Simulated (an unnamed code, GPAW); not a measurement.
# MgCd2N2 (model structure): what the settings do to the optical spectrum, part 2 of 2

Settings are changed, step by step, from a base run on MgCd2N2 (model structure). The structure is a model built here, which may or may not match a known phase. It was built so: All Ca replaced by Mg and P replaced by N in the P-3m1 structure of CaCd2P2. The cell is first relaxed with the unnamed code.

GPAW 26.7.0; DFT, PBE, plane-wave PAW (GPAW data sets), scalar-relativistic, RPA, optical limit.

So far. Step 3 (Ground state): There are states at the Fermi level within the smearing, so the occupations stay smeared and the carriers get a Drude term. Step 5 (Dielectric function, RPA): The most distinct maxima of the Im ε (E ∥ x) lie at 2.24, 5.27 and 6.44 eV, the highest at 5.27 eV. 

**7. Broadening, 0.5 eV**

The broadening is typed; it stands in for lifetimes and for the finite mesh, and it sets peak heights.

Input file df.py:

```python
from gpaw.response.df import DielectricFunction

df = DielectricFunction('full.gpw', frequencies={'type': 'nonlinear', 'domega0': 0.03, 'omega2': 8},
                        ecut=50,
                        eta=0.5,
                        nbands=41,
                        rate=0.2,
                        txt='df.txt')
for direction in ['x']:
    df.get_dielectric_function(xc='RPA', direction=direction, filename=f'df_{direction}.csv')
```

Started as:

```
> OMP_NUM_THREADS=1 python df.py
```

Numbers of over 12 decimals in the logs are rounded to 6 here.

The program printed:

```text
Using integrator: PointIntegrator
NonLinearFrequencyDescriptor(from 0.000 to 96.040 eV, 537 points)
Nonperiodic BCs:  [False False False]
Using integrator: PointIntegrator
NonLinearFrequencyDescriptor(from 0.000 to 96.040 eV, 537 points)
Nonperiodic BCs:  [False False False]
Using integrator: PointIntegrator

Calculating chi0 body with:
    Ground state adapter containing:
    Number of spins: 1
    Number of kpoints: 864
    Number of irreducible kpoints: 100
    Number of completely occupied states: 18
    Number of partially occupied states: 23

[...]
Integral kind: spectral function wings

Calculating drude chi0 with:
    Number of frequency points:537
    Plasma frequency decay rate: 0.2 eV

    Ground state adapter containing:
    Number of spins: 1
    Number of kpoints: 864
    Number of irreducible kpoints: 100
    Number of completely occupied states: 18
    Number of partially occupied states: 23

Symmetries of q_c:
    Direct symmetries (Uq -> q): 12
    Indirect symmetries (TUq -> q): 0
In total 12 allowed symmetries.

100 groups of equivalent kpoints. 88.425926% reduction.

Integral kind: intraband
Plasma frequency:
[[1.09+0.j 0.  +0.j 0.  +0.j]
 [0.  +0.j 1.09+0.j 0.  +0.j]
 [0.  +0.j 0.  +0.j 1.03-0.j]]
```

The runs together. Table of Im ε by photon energy; read off at these points:

| photon energy (eV) | base run | broadening, 0.5 eV |
| --- | --- | --- |
| 1.00 | 5.97 | 5.21 |
| 1.50 | 5.41 | 4.85 |
| 2.00 | 5.46 | 4.99 |
| 2.24 | 6.41 | 5.14 |
| 2.50 | 5.70 | 5.01 |
| 3.00 | 4.68 | 4.59 |
| 3.50 | 4.28 | 4.46 |
| 4.00 | 4.95 | 4.84 |
| 4.29 | 6.08 | 5.18 |
| 4.50 | 5.61 | 5.27 |
| 5.00 | 6.16 | 5.51 |
| 5.17 | 6.47 | 5.57 |
| 5.27 | 6.52 | 5.56 |
| 5.50 | 5.65 | 5.39 |
| 6.00 | 5.23 | 5.21 |
| 6.50 | 6.39 | 5.44 |
| 7.00 | 5.56 | 5.06 |
| 7.50 | 4.35 | 4.20 |
| 8.00 | 3.01 | 3.40 |
| 8.50 | 3.17 | 3.25 |
| 9.00 | 3.60 | 3.31 |
| 9.50 | 3.35 | 3.15 |
| 10.00 | 2.84 | 2.81 |
| 10.50 | 2.42 | 2.45 |
| 11.00 | 2.18 | 2.21 |
| 11.50 | 2.10 | 2.06 |
| 12.00 | 1.85 | 1.86 |
| 12.50 | 1.67 | 1.66 |
| 13.00 | 1.40 | 1.48 |
| 13.50 | 1.32 | 1.35 |
| 14.00 | 1.20 | 1.24 |
| 14.50 | 1.15 | 1.13 |
| 15.00 | 0.979 | 1.01 |
| 15.50 | 0.882 | 0.913 |
| 16.00 | 0.794 | 0.822 |
| 16.50 | 0.724 | 0.736 |
| 17.00 | 0.576 | 0.639 |

The most distinct maxima of the Im ε (base run) lie at 2.24, 5.27 and 6.44 eV, the highest at 5.27 eV. 

**8. Tetrahedron sum**

Tetrahedron integration interpolates energies linearly between mesh points.

Edit df.py of step 7 so:

```diff
@@ -4,4 +4,5 @@
                         ecut=50,
-                        eta=0.5,
+                        eta=0.2,
                         nbands=41,
+                        integrationmode='tetrahedron integration',
                         rate=0.2,
```

Started as:

```
> OMP_NUM_THREADS=1 python df.py
```

The program printed:

```text
Using integrator: TetrahedronIntegrator
NonLinearFrequencyDescriptor(from 0.000 to 96.040 eV, 537 points)
Nonperiodic BCs:  [False False False]
Using integrator: TetrahedronIntegrator
NonLinearFrequencyDescriptor(from 0.000 to 96.040 eV, 537 points)
Nonperiodic BCs:  [False False False]
Using integrator: TetrahedronIntegrator

Calculating chi0 body with:
    Ground state adapter containing:
    Number of spins: 1
    Number of kpoints: 864
    Number of irreducible kpoints: 100
    Number of completely occupied states: 18
    Number of partially occupied states: 23

[...]
In total 12 allowed symmetries.

100 groups of equivalent kpoints. 88.425926% reduction.

Calculating drude chi0 with:
    Number of frequency points:537
    Plasma frequency decay rate: 0.2 eV

    Ground state adapter containing:
    Number of spins: 1
    Number of kpoints: 864
    Number of irreducible kpoints: 100
    Number of completely occupied states: 18
    Number of partially occupied states: 23

Symmetries of q_c:
    Direct symmetries (Uq -> q): 12
    Indirect symmetries (TUq -> q): 0
In total 12 allowed symmetries.

100 groups of equivalent kpoints. 88.425926% reduction.

Plasma frequency:
[[0.43+0.j 0.  +0.j 0.  +0.j]
 [0.  +0.j 0.43+0.j 0.  -0.j]
 [0.  +0.j 0.  +0.j 0.54+0.j]]
```

The tetrahedron sum gives smoother curves; where it departs from the point sum, at least one of the two isn't converged on this mesh.

The runs together. Im ε against photon energy; read off at these points:

| photon energy (eV) | base run | tetrahedron sum |
| --- | --- | --- |
| 1.00 | 5.97 | 5.44 |
| 1.50 | 5.41 | 5.66 |
| 2.00 | 5.46 | 5.32 |
| 2.24 | 6.41 | 5.44 |
| 2.50 | 5.70 | 5.46 |
| 3.00 | 4.68 | 4.38 |
| 3.50 | 4.28 | 4.55 |
| 4.00 | 4.95 | 5.20 |
| 4.29 | 6.08 | 5.41 |
| 4.50 | 5.61 | 5.48 |
| 5.00 | 6.16 | 5.89 |
| 5.27 | 6.52 | 6.24 |
| 5.50 | 5.65 | 6.34 |
| 6.00 | 5.23 | 6.12 |
| 6.50 | 6.39 | 5.70 |
| 7.00 | 5.56 | 5.32 |
| 7.50 | 4.35 | 3.94 |
| 8.00 | 3.01 | 2.91 |
| 8.50 | 3.17 | 3.23 |
| 9.00 | 3.60 | 3.61 |
| 9.50 | 3.35 | 3.17 |
| 10.00 | 2.84 | 2.94 |
| 10.50 | 2.42 | 2.25 |
| 11.00 | 2.18 | 2.15 |
| 11.50 | 2.10 | 2.09 |
| 12.00 | 1.85 | 1.81 |
| 12.50 | 1.67 | 1.65 |
| 13.00 | 1.40 | 1.45 |
| 13.50 | 1.32 | 1.32 |
| 14.00 | 1.20 | 1.23 |
| 14.50 | 1.15 | 1.13 |
| 15.00 | 0.979 | 0.992 |
| 15.50 | 0.882 | 0.907 |
| 16.00 | 0.794 | 0.806 |
| 16.50 | 0.724 | 0.713 |
| 17.00 | 0.576 | 0.564 |

**9. Summary of results**

The carriers' damping of 0.2 eV is typed, not computed; it shapes the response at the lowest energies. The curves end at 17 eV, about where the summed bands run out. In this version of GPAW the matrix elements of the optical limit are incomplete, which can lower ε − 1 by up to a tenth where first-row anions or d states rule, and shift it by more in d metals. GPAW's carrier term has the form −ωp²/(ω + i·rate)², which damps like twice the rate and fails at low energy, so the curves leave the lowest energies out. In the base run the sum runs over mesh points 0.17 Å⁻¹ apart with no interpolation, so peaks are partly noise of the mesh, and the Drude plasma energy, a sum over the Fermi surface, isn't converged.

[Machine, clock and banner lines and Python warnings are left out of the logs.]

[Logs are printed without paths, hosts, clocks, repeated set-up lines and the standing remarks that a program may print on its own settings, such as how far it seeks lower states.]

[Hosts, paths, dates, database ids (printed as entryN), source tags and the programs' standing remarks are cut or masked in the printed files.]
